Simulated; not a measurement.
## Y2CF2 (model structure): optical spectrum from first principles

Wanted: where Y2CF2 (model structure) starts to absorb, how strongly, and its refractive index. The cell was made here by substitution or stacking, whether or not such a phase is known. It was built so: All Cl replaced by F and Lu replaced by Y in the R-3m structure of Lu2CCl2.

Calculated with an electronic-structure code; DFT, PBE, plane-wave PAW, default files, scalar-relativistic, independent-particle optical response without local fields.

Report form: the programs' logs are mostly left out.

### Step 1. The starting structure

Symmetry: R-3m, No. 166, trigonal system. The conventional cell has a = 3.172 Å, b = 3.172 Å, c = 24.284 Å, α = 90.00°, β = 90.00°, γ = 120.00°. Y has 3 C at 2.16 Å and 3 F at 2.38 Å nearest. Nearest to F lie 3 Y at 2.38 Å. C has 6 Y at 2.16 Å nearest. All Cl replaced by F and Lu replaced by Y in the R-3m structure of Lu2CCl2. Farther neighbours and most contacts between anions are not listed.

Coordinates:

```cif
data_structure
_symmetry_space_group_name_H-M 'R-3m:H'
_symmetry_Int_Tables_number 166
_cell_length_a 3.1722
_cell_length_b 3.1722
_cell_length_c 24.2838
_cell_angle_alpha 90.000
_cell_angle_beta 90.000
_cell_angle_gamma 120.000
_cell_volume 211.63
loop_
_atom_site_label
_atom_site_type_symbol
_atom_site_symmetry_multiplicity
_atom_site_Wyckoff_symbol
_atom_site_fract_x
_atom_site_fract_y
_atom_site_fract_z
_atom_site_occupancy
Y1 Y 6 c 0.66667 0.33333 0.21359 1
F1 F 6 c 0.00000 0.00000 0.27621 1
C1 C 3 b 0.33333 0.66667 0.16667 1
```

### Step 2. Relaxation

The structure was built or cut out here, so it is relaxed before any spectrum is computed.

This step: DFT, PBE, plane-wave PAW, default files, scalar-relativistic, relaxation.

File input.yaml:

```yaml
crystal:
  lattice:
    - [1.58609933, 0.91573487, 8.09459221]
    - [-1.58609933, 0.91573487, 8.09459221]
    - [0.0, -1.83146975, 8.09459221]
  atoms:
    - { symbol: "Y", position: [0.88025411, 0.88025411, 0.88025411] }
    - { symbol: "Y", position: [0.11974589, 0.11974589, 0.11974589] }
    - { symbol: F, position: [0.27620644, 0.27620644, 0.27620644] }
    - { symbol: F, position: [0.72379356, 0.72379356, 0.72379356] }
    - { symbol: C, position: [0.5, 0.5, 0.5] }
kpoints:
  mp_grid: { grid: [8, 8, 8] }
scf:
  occupations: { method: fermi_dirac, width: 0.05 }
hamiltonian:
  xc: pbe
  pseudopotentials: { kind: paw }
output:
  forces: true
  stress: true
relax:
  f_tol: 0.02
  max_steps: 50
  cell: {}
```

Run with:

```
> dft run input.yaml --threads 2 --pin off --max-ram 5120MiB --backend cpu --events-out ev --progress --plain --runs-dir out
```

Elapsed: 72 s, on 2 threads of Arm Neoverse V1, shared host; peak memory 0.44 GiB.

The steps of the relaxation:

```tsv
step	energy less that of the first step (eV)	largest force component (eV/Å)	pressure (GPa)	volume (Å³)
1	0.0000	11.0817	50.18	70.54
2	-3.6722	1.8645	21.22	76.09
3	-4.5066	1.0009	9.67	82.42
4	-4.7114	0.1894	1.62	85.55
5	-4.7286	0.0906	0.20	84.50
6	-4.7328	0.0308	-0.07	83.58
7	-4.7332	0.0070	-0.04	83.40
8*	-4.8853	0.0011	2.40	83.40
9	-4.9025	0.0025	0.56	85.97
10	-4.8993	0.0606	-0.13	87.66
11	-4.8989	0.0093	-0.02	88.03
12	-4.8987	0.0004	0.00	88.11
13*	-4.9132	0.0004	0.09	88.11
14	-4.9119	0.0071	0.03	89.06
15	-4.9108	0.0097	-0.01	89.58
16*	-4.9145	0.0097	0.01	89.58
17	-4.9138	0.0018	0.01	90.00
18	-4.9130	0.0041	0.01	90.43
19*	-4.9150	0.0041	0.02	90.43
```

Relaxation steps marked * repeat the geometry before them on a plane-wave basis chosen anew for their cell, so energy and pressure can jump there.

The run keeps the 12 symmetry operations that it works with, so distortions that break them were not tested.

```tsv
cell as run	before	after	change
a (Å)	8.299	8.430	+1.6 %
b (Å)	8.299	8.430	+1.6 %
c (Å)	8.299	8.430	+1.6 %
α (°)	22.04	24.48	+11.1 %
β (°)	22.04	24.48	+11.1 %
γ (°)	22.04	24.48	+11.1 %
volume (Å³/atom)	14.11	18.09	+28.2 %
```

The atoms that moved most (Å, as changes of fractional coordinates times the final cell):

```tsv
atom	dx	dy	dz	length
Y1	0.000	0.000	0.221	0.221
Y2	0.000	0.000	-0.221	0.221
F4	0.000	0.000	0.142	0.142
F3	0.000	0.000	-0.142	0.142
```

The relaxed structure:

```cif
data_structure
_symmetry_space_group_name_H-M 'P 1'
_symmetry_Int_Tables_number 1
_cell_length_a 8.4302
_cell_length_b 8.4302
_cell_length_c 8.4302
_cell_angle_alpha 24.478
_cell_angle_beta 24.478
_cell_angle_gamma 24.478
_cell_volume 90.43
loop_
_atom_site_label
_atom_site_type_symbol
_atom_site_fract_x
_atom_site_fract_y
_atom_site_fract_z
_atom_site_occupancy
Y1 Y 0.88928 0.88928 0.88928 1
Y2 Y 0.11072 0.11072 0.11072 1
F3 F 0.27041 0.27041 0.27041 1
F4 F 0.72959 0.72959 0.72959 1
C5 C 0.50000 0.50000 0.50000 1
```

The relaxation ends with a largest force component of 0.0041 eV/Å and a pressure of 0.02 GPa.

### Step 3. Ground state and bands

The self-consistent density comes first; it also tells whether there is a gap, which decides the occupations and the need for a Drude term.

This step: DFT, PBE, plane-wave PAW, default files, scalar-relativistic, ground state.

File input.yaml:

```yaml
crystal:
  lattice:
    - [1.7871138175, 1.0317906419, 8.1737734424]
    - [-1.7871138175, 1.0317906419, 8.1737734424]
    - [0.0, -2.0635812889, 8.1737734418]
  atoms:
    - { symbol: "Y", position: [0.8892809743, 0.8892809743, 0.8892809743] }
    - { symbol: "Y", position: [0.1107190257, 0.1107190257, 0.1107190257] }
    - { symbol: F, position: [0.2704059641, 0.2704059641, 0.2704059641] }
    - { symbol: F, position: [0.7295940359, 0.7295940359, 0.7295940359] }
    - { symbol: C, position: [0.5, 0.5, 0.5] }
kpoints:
  mp_grid: { grid: [7, 7, 7] }
  band_path:
    path:
      - [[0.0, 0.0, 0.0], [0.5, 0.0, 0.0], [0.5, 0.17728966, -0.17728966]]
      - [[0.82271034, 0.5, 0.17728966], [0.5, 0.5, 0.5], [0.0, 0.0, 0.0], [0.33864483, 0.0, -0.33864483]]
      - [[0.66135517, 0.33864483, 0.0], [0.5, 0.5, 0.0], [0.66135517, 0.66135517, 0.17728966], [0.5, 0.5, 0.5]]
      - [[0.5, 0.0, 0.0], [0.82271034, 0.33864483, 0.33864483]]
    npoints: 7
scf:
  occupations: { method: fermi_dirac, width: 0.05 }
  n_extra_bands: 9
hamiltonian:
  xc: pbe
  pseudopotentials: { kind: paw }
output:
  forces: true
  stress: true
  populations: true
  write_bands: true
  write_density: true
  write_potential: true
  elf: true
  volumetric_format: npy
```

It took 6.5 s on 2 threads; peak memory 0.4 GiB; 13 s of CPU time.

Read-outs, printed or worked out from the files:

| Quantity | Value |
| --- | --- |
| free energy | -9571.4479 eV |
| Fermi energy | 8.208 eV |
| gap by band count | 1.181 eV |
| electrons | 40 |
| symmetry operations | 12 |
| pressure | 0.02320 GPa |
| volume | 90.43 Å³ |
| gap on the path | 1.114 eV |
| least direct gap on the path | 1.288 eV |

There is a gap, 1.11 eV on the path, so no carriers' term is needed. The cell is left with a pressure of 0.0 GPa and forces up to 0.01 eV/Å after its relaxation.

Electronic bands along the path, in eV, zero at the Fermi level; v1 is the highest filled band, c1 the lowest empty one:

```tsv
point	v4	v3	v2	v1	c1	c2	c3	c4
Γ	-6.31	-1.99	-0.59	-0.59	1.90	2.56	2.56	2.64
0.57 of the way	-6.12	-1.87	-1.43	-0.74	1.11	2.88	3.43	3.90
L	-6.10	-2.17	-1.20	-0.76	0.57	3.61	4.25	4.32
0.57 of the way	-6.08	-2.03	-1.45	-1.20	1.72	3.39	3.69	4.07
B1	-6.08	-1.85	-1.77	-1.20	2.39	3.13	3.60	4.05
jump to B	-6.08	-1.85	-1.77	-1.20	2.39	3.13	3.60	4.05
0.43 of the way	-6.12	-1.79	-1.41	-1.12	2.05	2.10	3.38	4.19
Z	-5.99	-2.13	-0.59	-0.59	2.15	2.55	2.55	2.65
0.43 of the way	-6.08	-2.08	-0.59	-0.59	2.05	2.55	2.55	2.65
Γ	-6.31	-1.99	-0.59	-0.59	1.90	2.56	2.56	2.64
0.57 of the way	-6.12	-1.85	-1.38	-1.16	2.01	2.13	3.22	4.32
X	-6.08	-1.83	-1.79	-1.19	2.40	3.20	3.50	4.05
jump to Q	-6.08	-1.83	-1.79	-1.19	2.40	3.20	3.50	4.05
0.43 of the way	-6.07	-2.05	-1.38	-1.19	1.52	3.50	3.92	4.32
F	-6.07	-2.17	-1.20	-0.76	0.53	3.74	4.10	4.67
0.43 of the way	-6.07	-2.17	-1.20	-0.76	0.53	3.74	4.10	4.65
P1	-6.08	-2.17	-1.20	-0.76	0.54	3.73	4.12	4.57
0.43 of the way	-6.11	-1.80	-1.44	-0.74	1.17	2.92	3.35	3.82
Z	-5.99	-2.13	-0.59	-0.59	2.15	2.55	2.55	2.65
jump to L	-6.10	-2.17	-1.20	-0.76	0.57	3.61	4.25	4.32
0.57 of the way	-6.09	-2.17	-1.20	-0.76	0.56	3.66	4.23	4.38
P	-6.08	-2.17	-1.20	-0.76	0.54	3.73	4.12	4.57
```

Electrostatic potential energy in the ac plane of the conventional cell at fractional y = 0.000, with atoms of Y and F and C within 0.2 Å of it. With pseudopotentials it is smooth inside the atoms' cores, unlike the true potential.

Ten even steps from '_' (-43 eV) to '@' (12 eV), each cell a mean:
```
@@@@@@@@@@@@@@@@@@@@@@@@@@@@
****##%%@@@@@@@@@@@@%%%%##**
____..==##%%@@@@@@%%**--____
++++**%%@@@@@@@@@@@@%%##**++
@@@@@@@@@@%%%%%%%%@@@@@@@@@@
%%%%@@@@%%%%######%%%%@@%%%%
..::**@@@@@@@@@@@@@@@@%%==..
@@@@@@@@@@@@@@@@@@@@@@@@@@@@
@@@@@@@@@@@@@@@@@@@@@@@@@@@@
@@@@@@@@@@@@@@%%@@@@@@@@@@@@
@@@@@@@@%%########%%%%@@@@@@
--==##@@@@@@%%%%@@@@@@%%++--
==++##@@@@%%%%%%%%@@@@%%##++
@@@@@@@@%%%%######%%%%@@@@@@
@@@@@@@@@@@@@@@@@@@@@@@@@@@@
@@@@@@@@@@@@@@@@@@@@@@@@@@@@
%%%%@@@@@@@@@@@@@@@@@@@@@@%%
..::++@@@@@@%%%%@@@@@@%%==..
@@@@@@@@%%%%######%%%%@@@@@@
@@@@@@@@@@@@@@@@@@@@@@@@@@@@
--==++##%%@@@@@@@@@@%%**==--
____..==##%%@@@@@@%%**--____
####%%%%@@@@@@@@@@@@@@%%%%##
@@@@@@@@@@@@@@@@@@@@@@@@@@@@
```

ELF in the ac plane of the conventional cell at fractional y = 0.000, with atoms of Y and F and C within 0.2 Å of it. It is the smooth field of the valence electrons, not physical close to the nuclei.

Ten even steps from '0' (0.00) to '9' (0.82), each cell a mean:
```
00000122110000
54311244321245
79973112114998
55434678753345
11223444443211
55321123211245
89974100015898
54421000001345
00000122110000
00001223221000
76311123211246
67986321247887
78875211236888
54210123211135
00001233321000
00000111100000
66532000012456
89973100014898
43211133211134
11234555544211
76543567643466
89973111114898
33211345421123
00000011100000
```

### Step 4. Spectrum

With the density converged, the vertical transitions are summed over the zone.

This step: DFT, PBE, plane-wave PAW, default files, scalar-relativistic, independent-particle optical response without local fields.

input.yaml, the sections that differ from step 3:

```yaml
kpoints:
  mp_grid: { grid: [7, 7, 7] }
scf:
  occupations: { method: fixed }
output:
  optics:
    e_range: [0, 30]
    de: 0.05
    sigma: 0.2
    nscf_kmesh: { grid: [8, 8, 8] }
    bands: auto
# crystal, hamiltonian: as in step 3
```

Wall time 3.9 min (2 threads); peak memory 1.5 GiB; 7.8 min of CPU time.

Read-outs, printed or worked out from the files:

```
electronic dielectric constant ε∞, mean over x, y and z (by symmetry where fewer were run)                                                          : 7.027
absorption onset, first axis (α over 10⁴ cm⁻¹, or the direct gap if that lies higher)                                                               : 1.288 eV
main peak of Im epsilon, first axis                                                                                                                 : 1.515 eV
photocurrent from vertical transitions in a film 500 nm thick on a perfect mirror (two passes), AM1.5G, no front reflection, all carriers collected : 36.11 mA/cm²
least direct gap on the mesh                                                                                                                        : 1.288 eV
bands summed                                                                                                                                        : 93
spectra valid up to                                                                                                                                 : 41.19 eV
program's estimate of the k-sum error in Im epsilon                                                                                                 : 0.08 %
electrons in the f-sum                                                                                                                              : 30.74
```

The Im ε has structure finer than the step of the table below, so its rows give means over 1 eV, whole bins alone (the curve runs from 0 to 30 eV). Peaks (eV: height): E ∥ x or y 1.5: 9.25, 6.4: 6.15, 8.6: 4.06, 27.1: 2.60; E ∥ z 3.3: 4.85, 4.0: 4.88, 6.5: 5.30, 8.6: 8.52, 26.8: 2.88.

The Im ε by photon energy; means over each step:

```tsv
photon energy (eV)	E ∥ x or y	E ∥ z
1	2.24	0.00318
2	6.38	0.928
3	3.78	3.62
4	1.96	4.08
5	2.38	3.21
6	4.86	4.06
7	3.61	4.18
8	3.78	2.86
9	3.31	3.47
10	1.85	1.41
11	2.02	1.40
12	1.47	1.16
13	1.05	0.897
14	1.30	1.14
15	0.801	0.849
16	0.569	0.781
17	0.518	0.568
18	0.474	0.605
19	0.489	0.557
20	0.503	0.547
21	0.381	0.381
22	0.345	0.445
23	0.787	0.800
24	1.03	1.08
25	1.07	1.21
26	1.53	2.08
27	2.32	2.44
28	1.34	1.24
29	1.12	0.923
```

Table of Re ε by photon energy:

```tsv
photon energy (eV)	E ∥ x or y	E ∥ z
0	7.93	5.23
1	10.7	5.50
2	3.78	6.44
3	2.81	6.91
4	3.34	4.50
5	4.03	2.97
6	4.29	3.04
7	0.545	0.919
8	1.43	2.40
9	-0.314	-1.44
10	0.391	-0.0385
11	0.398	0.649
12	-0.0674	0.248
13	0.571	0.867
14	0.233	0.542
15	0.0976	0.663
16	0.620	0.745
17	0.678	0.750
18	0.889	0.981
19	1.07	1.03
20	1.00	1.11
21	1.14	1.21
22	1.39	1.59
23	1.62	1.61
24	1.50	1.84
25	1.42	1.65
26	1.71	1.25
27	0.742	-0.0682
28	-0.203	-0.688
29	0.463	0.366
30	0.122	0.188
```

Values under 1 per cm are given as 1. Absorption coefficient against photon energy:

```tsv
photon energy (eV)	E ∥ x or y (1/cm)	E ∥ z (1/cm)
0.00	1	1
1.00	3008	1
2.00	2.6e5	45864
3.00	2.8e5	2.3e5
4.00	1.8e5	4.1e5
5.00	2.4e5	3.7e5
6.00	6.5e5	5.5e5
7.00	8.5e5	9.3e5
8.00	9.6e5	4.1e5
9.00	1.2e6	1.3e6
10.00	8.0e5	7.9e5
11.00	1.0e6	7.8e5
12.00	1.1e6	8.3e5
13.00	6.6e5	5.4e5
14.00	1.0e6	8.5e5
15.00	8.8e5	6.3e5
16.00	5.4e5	6.4e5
17.00	5.3e5	4.9e5
18.00	4.8e5	5.6e5
19.00	4.6e5	5.0e5
20.00	4.9e5	5.5e5
21.00	3.6e5	3.4e5
22.00	2.9e5	3.0e5
23.00	7.5e5	7.3e5
24.00	9.4e5	8.4e5
25.00	1.0e6	1.0e6
26.00	1.4e6	1.8e6
27.00	2.7e6	3.1e6
28.00	2.6e6	2.9e6
29.00	1.9e6	1.7e6
30.00	1.9e6	1.7e6
```

Refractive index n and extinction k against photon energy:

```tsv
photon energy (eV)	n, E ∥ x or y	k, E ∥ x or y	n, E ∥ z	k, E ∥ z
0	2.82	0	2.29	0
2	2.33	1.28	2.55	0.226
4	1.88	0.450	2.35	1.01
6	2.33	1.08	1.97	0.909
8	1.68	1.18	1.63	0.500
10	1.01	0.794	0.751	0.776
12	0.845	0.884	0.844	0.681
14	0.879	0.734	0.948	0.598
16	0.854	0.330	0.949	0.394
18	0.979	0.263	1.04	0.308
20	1.03	0.241	1.09	0.272
22	1.19	0.130	1.27	0.133
24	1.29	0.388	1.40	0.345
26	1.41	0.522	1.32	0.696
28	0.798	0.916	0.571	1.01
30	0.709	0.617	0.695	0.543
```

The loss function −Im 1/ε at q → 0 has structure finer than the step of the table below, so its rows give means over 1 eV, whole bins alone (the curve runs from 0 to 30 eV). Peaks (eV: height): E ∥ x or y 12.5: 0.910, 15.2: 1.48, 28.5: 1.11, 29.9: 1.21; E ∥ z 7.7: 0.476, 10.1: 0.885, 12.2: 0.933, 14.9: 0.796, 28.6: 1.50, 29.9: 1.45.

The loss function −Im 1/ε at q → 0 by energy loss; means over each step:

```tsv
energy loss (eV)	E ∥ x or y	E ∥ z
1	0.0118	8.8e-5
2	0.111	0.0211
3	0.191	0.0664
4	0.141	0.128
5	0.109	0.153
6	0.118	0.154
7	0.256	0.239
8	0.221	0.247
9	0.308	0.324
10	0.512	0.691
11	0.481	0.605
12	0.702	0.793
13	0.747	0.585
14	0.718	0.661
15	1.16	0.689
16	0.825	0.659
17	0.682	0.590
18	0.477	0.442
19	0.382	0.413
20	0.398	0.379
21	0.270	0.245
22	0.164	0.164
23	0.235	0.242
24	0.302	0.254
25	0.335	0.280
26	0.292	0.305
27	0.387	0.403
28	0.778	0.823
29	0.839	1.04
```

From ε follow the optical constants at some laser and lamp lines:

```tsv
wavelength (nm)	n xy	k xy	R (%) xy	1/α xy	n z	k z	R (%) z	1/α z
1550	3.03	0.000	25.4	327 µm	2.32	0.000	15.8	over 1 mm
633	2.37	1.309	27.5	38 nm	2.55	0.217	19.4	232 nm
532	2.19	1.090	22.9	39 nm	2.57	0.246	19.7	172 nm
450	1.91	1.139	21.8	31 nm	2.79	0.475	23.5	75 nm
405	1.92	0.970	18.9	33 nm	2.70	0.799	24.6	40 nm
365	1.60	0.827	14.0	35 nm	2.36	0.987	23.0	29 nm
308	1.90	0.448	11.7	55 nm	2.32	1.039	23.3	24 nm
```

Rows near the edge hang on the gap, which this functional as a rule makes too small, and phonon-assisted absorption is left out.

In reflection the computed colour is grey: x = 0.320, y = 0.330, luminous reflectivity 23 %.

The f-sum over the summed bands holds 30.7 of the cell's 40 electrons outside the frozen cores, 20 of which lie in bands more than 12 eV below the Fermi level, whose transitions come at higher energies. Up to 30 eV the strength has a mean oscillator energy of 7.4 eV, well above the main peak, so higher transitions carry much of it.

### Step 5. Static response with local fields

A static field by perturbation theory: the induced potential is included, and the Born charges come with it.

This step: DFT, PBE, plane-wave PAW, default files, scalar-relativistic, static field response by perturbation theory with local fields.

input.yaml, as its differences from that of step 4:

```diff
@@ -18,8 +18,2 @@
   pseudopotentials: { kind: paw }
-output:
-  optics:
-    e_range: [0, 30]
-    de: 0.05
-    sigma: 0.2
-    nscf_kmesh: { grid: [8, 8, 8] }
-    bands: auto
+dielectric: {}
```

Wall time 5.4 min (2 threads); peak memory 2 GiB; 11 min of CPU time.

Read-outs, printed or worked out from the files:

| Quantity | Value |
| --- | --- |
| electronic dielectric constant ε∞, mean over x, y and z (by symmetry where fewer were run) | 5.968 |

ε∞ with local fields:

```
7.57 0.00 0.00
0.00 7.57 0.00
0.00 0.00 2.76
```

Diagonal elements. Born, by row:

```tsv
atom	Z*xx (e)	Z*yy (e)	Z*zz (e)
Y1	4.357	4.357	1.741
Y2	4.357	4.357	1.741
F3	-1.746	-1.746	-1.181
F4	-1.746	-1.746	-1.181
C5	-5.22	-5.22	-1.119
```

Mean Born charges are Y +3.48, F -1.56 and C -3.85, against formal valences of +3, -1 and -4. They are far from isotropic: C has -5.22, -5.22 and -1.12 along x, y and z.

### Step 6. Summary of results

| Property | Result |
| --- | --- |
| gap on the path | 1.11 eV |
| least direct gap on the path | 1.29 eV |
| electronic dielectric constant ε∞, mean over x, y and z (by symmetry where fewer were run) (independent particles) | 7.03 |
| absorption onset, first axis (α over 10⁴ cm⁻¹, or the direct gap if that lies higher) | 1.29 eV |
| main peak of Im epsilon, first axis | 1.51 eV |
| photocurrent from vertical transitions in a film 500 nm thick on a perfect mirror (two passes), AM1.5G, no front reflection, all carriers collected | 36.1 mA/cm² |
| electronic dielectric constant ε∞, mean over x, y and z (by symmetry where fewer were run) (static response with local fields) | 5.97 |

In words: At this level (PBE, independent particles) Y2CF2 has a mean ε∞ = 7.03 (5.97 with local fields) and n = 3.03 at 1550 nm (E ∥ x); absorption sets in near 1.3 eV, and Im ε peaks at 1.5 eV (E ∥ x). The cell grew by 28.2 % in volume. The gap is indirect (1.11 eV), so absorption without phonons can begin only at the direct gap of 1.29 eV. Lines 0.2 eV wide carry a tail of absorption under the direct gap, past the threshold already at 1.07 eV. Absorption passes 10⁴ cm⁻¹ from the direct gap on, 1.29 eV, in the infrared, so it absorbs across the visible. Distinct maxima of Im ε, read by a parabola through the highest points, lie at 1.51 eV (9.3), 6.40 eV (6.2), 8.59 eV (4.1) and 27.04 eV (2.6) for E ∥ x or y. The f-sum over the summed bands holds 30.7 of the cell's 40 electrons outside the frozen cores, 20 of which lie in bands more than 12 eV below the Fermi level, whose transitions come at higher energies. Up to 30 eV the strength has a mean oscillator energy of 7.4 eV, well above the main peak, so higher transitions carry much of it. In reflection the computed colour is grey: x = 0.320, y = 0.330, luminous reflectivity 23 %. In the base spectrum excitons and phonon-assisted transitions are missing, and so are local fields; PBE gaps are as a rule too small, which pulls the onset down and ε∞ up. In the base run ε includes the program's bounded estimate of what the bands above those summed add. The cell grew by 28 % in the relaxation, which can come from the guessed start or, where layers or molecules are weakly bound, from the missing dispersion term; a larger cell lowers ε.

[Logs are printed without paths, hosts, clocks, repeated set-up lines and the standing remarks that a program may print on its own settings, such as how far it seeks lower states.]

[Hosts, paths, dates, database ids (printed as entryN), source tags and the programs' standing remarks are cut or masked in the printed files.]
